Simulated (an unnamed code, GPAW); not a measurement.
# NiS2 (model structure) sheet: optical absorption, part 2 of 2

A sheet has no bulk dielectric constant, so the results for NiS2 (model structure) are given per area. The structure is a model built here, which may or may not match a known phase. The cell is first relaxed with the unnamed code.

GPAW 26.7.0; DFT, RPBE, plane-wave PAW (GPAW data sets), scalar-relativistic, RPA, optical limit.

So far: The structure; Relaxation.

### Step 3. Ground state

First the ground state: is it a metal or has it a gap?

This step: DFT, RPBE, plane-wave PAW (GPAW data sets), scalar-relativistic, ground state (GPAW 26.7.0).

The cell differs from the one that the last finished run ended in (c 28.647 → 17.902 Å).

The input, gs.py:

```python
from ase import Atoms
from ase.dft.bandgap import bandgap
from gpaw import GPAW, PW, FermiDirac

atoms = Atoms(['Ni', 'S', 'S'],
              cell=[[3.380258350292, 0.000000000029, 0.000000000000],
                    [1.690129175121, 2.927389602722, 0.000000000000],
                    [0.000000000000, 0.000000000000, 17.902127310000]],
              scaled_positions=[[0.333333333333, 0.333333333333, 0.500000000000],
                                [1.000000000000, 1.000000000000, 0.565642672700],
                                [0.666666666667, 0.666666666667, 0.434357327300]],
              pbc=[True, True, False])
atoms.set_initial_magnetic_moments([1.0, 0.0, 0.0])
atoms.calc = GPAW(mode=PW(500), xc='RPBE', kpts={'size': (8, 8, 1), 'gamma': True},
                  occupations=FermiDirac(0.05), maxiter=150, txt='gs.txt')
print('energy (eV)', atoms.get_potential_energy())
print('Fermi level (eV)', atoms.calc.get_fermi_level())
print('valence electrons', atoms.calc.get_number_of_electrons())
print('gap (eV)', bandgap(atoms.calc, output=None)[0])
print('direct gap (eV)', bandgap(atoms.calc, direct=True, output=None)[0])
print('moments', atoms.get_magnetic_moments().round(3).tolist())
atoms.calc.write('gs.gpw')
```

The run is started by

```console
$ OMP_NUM_THREADS=1 python gs.py
```

Numbers of over 12 decimals in the logs are rounded to 6 here.

The program printed:

```text
__  _  _
 | _ |_)|_||  |
 |__||  | ||/\| - 26.7.0

Versions:
  Python: 3.12.14
  ASE:    3.29.0
  Numpy:  2.5.5
  Scipy:  1.18.1
  Libxc:  7.0.0

Input parameters:
  mode=PW(ecut=500.0),
  kpts=MonkhorstPack(size=(8, 8, 1), gamma=True),
  maxiter=150,
  occupations=Occupations(name='fermi-dirac', width=0.05, fixmagmom=False),
  xc=XC(name='RPBE')

Diagonalizing LCAO Hamiltonian
Converting LCAO to pw mode

                 S

       Ni   S

Atoms  # Å, Bohr magnetons
|   | symbol |        x |        y |         z |    initial magnetic moments |
| 0 |     Ni | 1.690129 | 0.975797 |  8.951064 | ( 0.0000,  0.0000,  1.0000) |
| 1 |      S | 5.070388 | 2.927390 | 10.126207 | ( 0.0000,  0.0000,  0.0000) |
| 2 |      S | 3.380258 | 1.951593 |  7.775920 | ( 0.0000,  0.0000,  0.0000) |

Unit cell  # Å
| periodic |        x |        y |         z |   lengths |    angles |
|      yes | 3.380258 | 0.000000 |  0.000000 |  3.380258 | 90.000000 |
|      yes | 1.690129 | 2.927390 |  0.000000 |  3.380258 | 90.000000 |
|       no | 0.000000 | 0.000000 | 17.902127 | 17.902127 | 60.000000 |

Number of symmetries: 6
Symmetry operations  # r_c * U_cc + t_c -> r_c
|   | kind |            matrix            |
| 0 |  E   |  1, 0, 0,  0, 1, 0,  0, 0, 1 |
| 1 |  σ   |  1,-1, 0,  0,-1, 0,  0, 0, 1 |
| 2 |  σ   |  0, 1, 0,  1, 0, 0,  0, 0, 1 |
| 3 |  C3  |  0,-1, 0,  1,-1, 0,  0, 0, 1 |
| 4 |  C3  | -1, 1, 0, -1, 0, 0,  0, 0, 1 |
| 5 |  σ   | -1, 0, 0, -1, 1, 0,  0, 0, 1 |

BZ-sampling:
  Number of BZ points: 64
  Number of IBZ points: 10

  Monkhorst-Pack size: [8, 8, 1]
  Monkhorst-Pack shift: [0.0625, 0.0625, 0.0]

K-points  # in reciprocal-cell coordinates
|   |                                coordinates |     weight |
| 0 | (  0.00000000,   0.00000000,   0.00000000) | 0.01562500 |
| 1 | (  0.12500000,   0.12500000,   0.00000000) | 0.09375000 |
| 2 | (  0.25000000,   0.12500000,   0.00000000) | 0.09375000 |
| 3 | (  0.25000000,   0.25000000,   0.00000000) | 0.09375000 |
| 4 | (  0.37500000,  -0.25000000,   0.00000000) | 0.09375000 |
| 5 | (  0.37500000,   0.25000000,   0.00000000) | 0.18750000 |
| 6 | (  0.37500000,   0.37500000,   0.00000000) | 0.09375000 |
| 7 | (  0.50000000,   0.25000000,   0.00000000) | 0.09375000 |
| 8 | (  0.50000000,   0.37500000,   0.00000000) | 0.18750000 |
| 9 | (  0.50000000,   0.50000000,   0.00000000) | 0.04687500 |

Plane wave coefficients: 4522
Cutoff: 500.0 eV

Spin-components: 2 (collinear spins)
Bands:           20
Projectors:      16
Spin-degeneracy: 1
Datatype:        complex128

Parallelization:
  kpt:    1
  domain: 1
  band:   1

Density:
  Valence electrons: 28.0
  Components: 2
  Grid points: [18 18 96]
  Charge: 0.0  # |e|

Potential:
  Grid points: [18 18 96]

species:
  Ni:
    name:    Nickel
    id:
    Z:       28.0
    valence: 16
    core:    12
    charge:  0.0  # [|e|]
    compensation charges:
      type: gauss
      rc: 0.36  # [Å]
      lmax: 2
    cutoffs:
      filter: 2.14  # [Å]
      core: 1.98  # [Å]
    projectors
    | kind |    occ | energy [eV] | rcut [Å] |
    |   4s |  2.000 |      -5.557 |    1.164 |
    |   3p |  6.000 |     -71.403 |    1.207 |
    |   4p |  0.000 |      -1.222 |    1.207 |
    |   3d |  8.000 |      -8.814 |    1.138 |
    |    s |        |      21.654 |    1.164 |
    |    d |        |      18.397 |    1.138 |

    Using partial waves for Ni as LCAO basis

  S:
    name:    Sulfur
    id:
    Z:       16.0
    valence: 6
    core:    10
    charge:  0.0  # [|e|]
    compensation charges:
      type: gauss
      rc: 0.24  # [Å]
      lmax: 2
    cutoffs:
      filter: 1.77  # [Å]
      core: 1.66  # [Å]
    projectors
    | kind |    occ | energy [eV] | rcut [Å] |
    |   3s |  2.000 |     -17.247 |    0.974 |
    |   3p |  4.000 |      -6.991 |    0.979 |
    |    s |        |       9.964 |    0.974 |
    |    p |        |      20.220 |    0.979 |
    |    d |        |       0.000 |    0.900 |

    Using partial waves for S as LCAO basis

Reference energy: -63096.309099  # eV

eigensolver:
  PPCG
  Converge bands: occupied
  niter=2

density mixing:
  MSR1-Mixer
  Pratt-step length: 0.05
  Maximum mixing coefficient: 0.75
  Old densities: 10
  SVD Regularization: 0.005
  Good broyden scale: 1.0
  Trust region scale: 1.0
  Backstep threshold: 4.0
  History deletion threshold: 6.0
  Fourier metric: weight=20.0, sigma=0.015

occupation numbers:
  Fermi-Dirac:
    width: 0.0500  # eV

poisson solver:
  ecut: 4000.0  # eV

xc functional:
  name: RPBE with 2 nearest neighbor stencil

convergence criteria:
- Maximum [total energy] change in last 3 cyles: 0.0005 eV / valence electron
- Maximum integral of absolute [dens]ity change: 0.0001 electrons / valence electron
- Maximum integral of absolute [eigenst]ate change: 4e-08 eV^2 / valence electron
maximum number of iterations: 150

SCF iterations
|iter     |      energy | eigst |  dens |  magmom |
|iter:   1||  -15.063429 | +0.42 |       |  +1.0004|
|iter:   2||  -14.939193 | -0.83 | -1.05 |  +0.9507|
|iter:   3||  -14.929883 | -1.43 | -1.12 |  +0.6909|
|iter:   4||  -14.998782 | -1.91 | -1.29 |  +0.3021|
|iter:   5||  -15.025802 | -2.27 | -1.62 |  +0.0075|
|iter:   6||  -15.028842 | -2.91 | -2.06 |  -0.0278|
|iter:   7||  -15.031353c| -3.33 | -2.28 |  -0.0137|
|iter:   8||  -15.031623c| -3.82 | -2.79 |  -0.0044|
|iter:   9||  -15.031683c| -4.20 | -3.24 |  +0.0002|
|iter:  10||  -15.031688c| -4.62 | -3.87 |  +0.0002|
|iter:  11||  -15.031689c| -4.93 | -4.31c|  +0.0001|
|iter:  12||  -15.031689c| -5.30 | -4.65c|  +0.0000|
|iter:  13||  -15.031689c| -5.62 | -4.81c|  -0.0000|
|iter:  14||  -15.031689c| -6.00 | -5.39c|  -0.0000|
|iter:  15||  -15.031689c| -6.29 | -6.09c|  -0.0000|
|iter:  16||  -15.031689c| -6.64 | -6.42c|  -0.0000|
|iter:  17||  -15.031689c| -6.92 | -6.79c|  -0.0000|
|iter:  18||  -15.031689c| -7.24 | -6.88c|  +0.0000|
|iter:  19||  -15.031689c| -7.50c| -7.40c|  +0.0000|

Converged in 19 steps
Energy contributions relative to reference atoms: (reference = -63096.309099)

Energy contributions:
  Kinetic:          10.464249
  Coulomb:         -10.244108
  Zero:              0.261606
  External:          0.000000
  Xc:              -15.513380
  Entropy:          -0.000113
  Spinorbit:         0.000000
  ----------------------------
  Free energy:     -15.031746
  Extrapolated:    -15.031689

dipole moment: (5.749329, -9.231672, 0.000007)  # |e|*Ang

Total magnetic moment: (0.000000, 0.000000, 0.000000)

Local magnetic moments
|        x |        y |         z |
| 0.000000 | 0.000000 |  0.000000 |  # Ni   0
| 0.000000 | 0.000000 | -0.000000 |  # S    1
| 0.000000 | 0.000000 | -0.000000 |  # S    2

Fermi level: -2.192
Eigenvalues  # (at kpt = [0.000, 0.000, 0.000])
| band index |      eig [eV] | occ [0-1] |      eig [eV] | occ [0-1] |
|          0 |       -66.875 |     1.000 |       -66.875 |     1.000 |
|        ... |               |           |               |           |
|          6 |        -6.672 |     1.000 |        -6.672 |     1.000 |
|          7 |        -6.672 |     1.000 |        -6.672 |     1.000 |
|          8 |        -4.796 |     1.000 |        -4.796 |     1.000 |
|          9 |        -4.795 |     1.000 |        -4.795 |     1.000 |
|         10 |        -3.705 |     1.000 |        -3.705 |     1.000 |
|         11 |        -3.136 |     1.000 |        -3.136 |     1.000 |
|         12 |        -2.507 |     0.998 |        -2.507 |     0.998 |
|         13 |        -2.507 |     0.998 |        -2.507 |     0.998 |
|         14 |        -0.628 |     0.000 |        -0.628 |     0.000 |
|         15 |        -0.628 |     0.000 |        -0.628 |     0.000 |
|         16 |         2.617 |     0.000 |         2.617 |     0.000 |
|         17 |         2.854 |     0.000 |         2.854 |     0.000 |
|         18 |         3.765 |     0.000 |         3.765 |     0.000 |
|         19 |         3.783 |     0.000 |         3.783 |     0.000 |

Gap: 0.704 eV
Transition (v -> c):
  (s=0, k=0, n=13, [0.00, 0.00, 0.00]) -> (s=1, k=3, n=14, [0.25, 0.25, 0.00])
Direct/indirect transitions are different
Direct gap: 1.105 eV
Transition at: (s=0->1, k=3, n=13, [0.25, 0.25, 0.00])
vacuum-level: 3.313  # V

--- standard output ---
energy (eV) -15.031689
Fermi level (eV) -2.191536
valence electrons 28.0
gap (eV) 0.703970
direct gap (eV) 1.104971
moments [0.0, -0.0, -0.0]
```

Read-outs, printed or worked out from the files:

* energy: -15.03 eV
* Fermi energy: -2.192 eV
* gap on the k-mesh: 0.7040 eV
* direct gap on the mesh: 1.105 eV
* electrons: 28

There is a gap, 0.70 eV on this mesh (points off the mesh can give less), so no carriers' term is needed.

### Step 4. Bands for the response

The response needs many more empty bands than the density does.

This step: DFT, RPBE, plane-wave PAW (GPAW data sets), scalar-relativistic, bands at fixed density (GPAW 26.7.0).

The input, nscf.py:

```python
from ase.dft.bandgap import bandgap
from gpaw import GPAW, FermiDirac

calc = GPAW('gs.gpw').fixed_density(kpts={'size': (24, 24, 1), 'gamma': True}, nbands=53, convergence={'bands': 47},
                                    occupations=FermiDirac(0.001), txt='nscf.txt')
print('gap (eV)', bandgap(calc, output=None)[0])
print('direct gap (eV)', bandgap(calc, direct=True, output=None)[0])
print('top band over the Fermi level (eV)', min(calc.get_eigenvalues(kpt=k)[46] for k in range(len(calc.get_ibz_k_points()))) - calc.get_fermi_level())
calc.write('full.gpw', mode='all')
```

The run is started by

```console
$ OMP_NUM_THREADS=1 python nscf.py
```

The program printed:

```text
Diagonalizing LCAO Hamiltonian
Converting LCAO to pw mode
convergence criteria:
- Maximum integral of absolute [eigenst]ate change: 4e-08 eV^2 / valence electron
maximum number of iterations: 150

SCF iterations
|iter     |      energy | eigst |  dens |  magmom |
|iter:   1||             | +3.51 |       |  +0.0000|
|iter:   2||             | +2.26 |       |  +0.0000|
|iter:   3||             | +1.60 |       |  +0.0000|
|iter:   4||             | +0.74 |       |  +0.0000|
|iter:   5||             | -0.05 |       |  +0.0000|
|iter:   6||             | -0.93 |       |  +0.0000|
|iter:   7||             | -1.67 |       |  +0.0000|
|iter:   8||             | -2.48 |       |  +0.0000|
|iter:   9||             | -3.18 |       |  +0.0000|
|iter:  10||             | -3.92 |       |  +0.0000|
|iter:  11||             | -4.55 |       |  +0.0000|
|iter:  12||             | -5.19 |       |  +0.0000|
|iter:  13||             | -5.69 |       |  +0.0000|
|iter:  14||             | -6.21 |       |  +0.0000|
|iter:  15||             | -6.59 |       |  +0.0000|
|iter:  16||             | -7.02 |       |  +0.0000|
|iter:  17||             | -7.38 |       |  +0.0000|
|iter:  18||             | -7.75c|       |  +0.0000|
SCF steps: 18
  __  _  _
 | _ |_)|_||  |
 |__||  | ||/\| - 26.7.0

Versions:
  Python: 3.12.14
  ASE:    3.29.0
  Numpy:  2.5.5
  Scipy:  1.18.1
  Libxc:  7.0.0

Input parameters:
  mode=PW(ecut=500.0),
  convergence={'bands': 47},
  gpts=array([18, 18, 96]),
  kpts=MonkhorstPack(size=(24, 24, 1), gamma=True),
  maxiter=150,
  nbands=53,
  occupations=Occupations(name='fermi-dirac', width=0.001, fixmagmom=False),
  parallel={},
  xc=XC(name='RPBE')

--- standard output ---
gap (eV) 0.679938
direct gap (eV) 0.909010
top band over the Fermi level (eV) 18.646757
```

Numbers from this step:

```
gap on the k-mesh      : 0.6799 eV
direct gap on the mesh : 0.9090 eV
```

### Step 5. Dielectric function, RPA

Transitions between filled and empty bands, summed over the zone, give the optical response, so mesh, band count and broadening shape it.

The induced potential is part of this response.

This step: DFT, RPBE, plane-wave PAW (GPAW data sets), scalar-relativistic, RPA, optical limit (GPAW 26.7.0).

The input, df.py:

```python
from gpaw.response.df import DielectricFunction

df = DielectricFunction('full.gpw', frequencies={'type': 'nonlinear', 'domega0': 0.03, 'omega2': 8},
                        ecut=30,
                        eta=0.2,
                        nbands=47,
                        truncation='2D',
                        txt='df.txt')
for direction in ['x', 'z']:
    df.get_polarizability(xc='RPA', direction=direction, filename=f'df_{direction}.csv')
```

The run is started by

```console
$ OMP_NUM_THREADS=1 python df.py
```

The program printed:

```text
Using integrator: PointIntegrator
NonLinearFrequencyDescriptor(from 0.000 to 87.150 eV, 528 points)
Nonperiodic BCs:  [False False  True]
Using integrator: PointIntegrator
NonLinearFrequencyDescriptor(from 0.000 to 87.150 eV, 528 points)
Nonperiodic BCs:  [False False  True]

Calculating chi0 body with:
    Ground state adapter containing:
    Number of spins: 2
    Number of kpoints: 576
    Number of irreducible kpoints: 61
    Number of completely occupied states: 14
    Number of partially occupied states: 14

    Linear response parametrization:
    q_c: [0.0, 0.0, 0.0]
    Number of frequency points: 528
    Planewave cutoff: 30.0
    Number of bands: 47
    Number of planewaves: 81
    Broadening (eta): 0.2

Integrating chi0 body.

Symmetries of q_c:
    Direct symmetries (Uq -> q): 6
    Indirect symmetries (TUq -> q): 6
In total 12 allowed symmetries.

61 groups of equivalent kpoints. 89.409722% reduction.

Integral kind: spectral function

Calculating chi0 optical extensions with:
    Ground state adapter containing:
    Number of spins: 2
    Number of kpoints: 576
    Number of irreducible kpoints: 61
    Number of completely occupied states: 14
    Number of partially occupied states: 14

    Linear response parametrization:
    Number of frequency points: 528
    Planewave cutoff: 30.0
    Number of bands: 47
    Number of planewaves: 81
    Broadening (eta): 0.2
Integrating chi0 head and wings.

Symmetries of q_c:
    Direct symmetries (Uq -> q): 6
    Indirect symmetries (TUq -> q): 6
In total 12 allowed symmetries.

61 groups of equivalent kpoints. 89.409722% reduction.

Integral kind: spectral function wings
```

Numbers from this step:

| Property | Result |
| --- | --- |
| static polarisability along x | 10.57 Å |
| strongest absorbance peak | 1.453 eV |
| peak absorbance | 10.29 % |

The absorbance of the free sheet, E ∥ x has structure finer than the step of the table below, so its rows give means over 1 eV, whole bins alone (the curve runs from 0 to 18.6 eV). Peaks (eV: height): 1.5: 10.3, 8.2: 9.11, 11.9: 9.58.

Values under the direct gap are tails of Lorentzian lines. Table of absorbance of the free sheet, E ∥ x by photon energy; means over each step:

| photon energy (eV) | absorbance of the free sheet, E ∥ x (%) |
| --- | --- |
| 1 | 5.48 |
| 2 | 8.92 |
| 3 | 7.66 |
| 4 | 5.52 |
| 5 | 4.24 |
| 6 | 3.88 |
| 7 | 4.99 |
| 8 | 8.13 |
| 9 | 7.19 |
| 10 | 7.31 |
| 11 | 8.62 |
| 12 | 8.96 |
| 13 | 6.44 |
| 14 | 5.09 |
| 15 | 5.15 |
| 16 | 4.86 |
| 17 | 4.77 |
| 18 | 3.76 |

Values under the direct gap are tails of Lorentzian lines. The Im polarisability per area by photon energy; read off at these points:

```csv
photon energy (eV),E ∥ x (Å),E ∥ z (Å)
0.00,0,0
0.50,1.40,0.00170
1.00,9.21,0.00533
1.31,13.1,0.0128
1.50,12.0,0.0228
2.00,7.79,0.0493
2.50,5.17,0.0371
3.00,4.53,0.0534
3.50,3.34,0.0314
4.00,2.50,0.0175
4.50,1.37,0.0191
5.00,1.32,0.0293
5.50,1.49,0.0406
6.00,1.08,0.103
6.50,0.734,0.0766
7.00,1.20,0.112
7.50,1.50,0.141
8.00,1.84,0.146
8.15,1.93,0.145
8.50,1.72,0.126
9.00,1.28,0.0940
9.50,1.31,0.0868
10.00,1.22,0.0907
10.50,1.23,0.117
11.00,1.38,0.127
11.50,1.38,0.143
12.00,1.35,0.142
12.50,1.06,0.157
13.00,0.829,0.174
13.50,0.652,0.188
14.00,0.604,0.193
14.50,0.565,0.187
15.00,0.577,0.174
15.50,0.543,0.192
16.00,0.495,0.215
16.50,0.481,0.233
17.00,0.484,0.233
17.50,0.386,0.266
18.00,0.340,0.328
18.50,0.313,0.375
```

Table of Re polarisability per area by photon energy:

```
photon energy (eV)  E ∥ x (Å)  E ∥ z (Å)
               0.0       10.6      0.353
               0.5       11.8      0.355
               1.0       13.2      0.362
               1.5       2.87      0.375
               2.0     -0.458      0.350
               2.5     -0.741      0.348
               3.0     -0.955      0.346
               3.5      -1.44      0.317
               4.0      -1.39      0.340
               4.5     -0.882      0.358
               5.0     -0.238      0.375
               5.5     -0.310      0.402
               6.0     -0.377      0.379
               6.5      0.198      0.377
               7.0      0.659      0.403
               7.5      0.386      0.361
               8.0      0.333      0.340
               8.5     -0.320      0.305
               9.0     -0.286      0.313
               9.5     -0.145      0.339
              10.0     -0.208      0.359
              10.5     -0.128      0.370
              11.0     -0.245      0.378
              11.5     -0.392      0.369
              12.0     -0.687      0.369
              12.5     -0.811      0.387
              13.0     -0.810      0.382
              13.5     -0.702      0.381
              14.0     -0.624      0.368
              14.5     -0.536      0.362
              15.0     -0.522      0.378
              15.5     -0.529      0.408
              16.0     -0.519      0.416
              16.5     -0.491      0.414
              17.0     -0.528      0.432
              17.5     -0.548      0.466
              18.0     -0.505      0.484
              18.5     -0.472      0.436
```

### Step 6. Results

| Quantity | Value |
| --- | --- |
| static polarisability along x | 10.6 Å |
| strongest absorbance peak | 1.45 eV |
| peak absorbance | 10.3 % |

At this level (RPBE, RPA) the NiS2 sheet has a static in-plane polarisability of 10.57 Å and absorbs 8.2 % of green light at normal incidence. In the base run the highest peak of the absorbance is 10.3 % of normally incident light, at 1.45 eV (E ∥ x, up to 19 eV). On the mesh the gap is 0.68 eV and the least direct gap 0.91 eV, so on this mesh the band edges lie at different points. Excitons and phonon-assisted transitions are missing; RPBE gaps are as a rule too small, which pulls the onset down and the polarisability up. The magnetic state comes from one start and need not be the lowest. The sum runs over mesh points, so small or evenly spaced maxima can still be ripples of the mesh. The curves end at 19 eV, about where the summed bands run out. GPAW gives the polarisability directly, with the Coulomb interaction cut off across the sheet. In this version of GPAW the matrix elements of the optical limit are incomplete, which can lower ε − 1 by up to a tenth where first-row anions or d states rule, and shift it by more in d metals.

[Machine, clock and banner lines and Python warnings are left out of the logs.]

[Logs are printed without paths, hosts, clocks, repeated set-up lines and the standing remarks that a program may print on its own settings, such as how far it seeks lower states.]

[Hosts, paths, dates, database ids (printed as entryN), source tags and the programs' standing remarks are cut or masked in the printed files.]
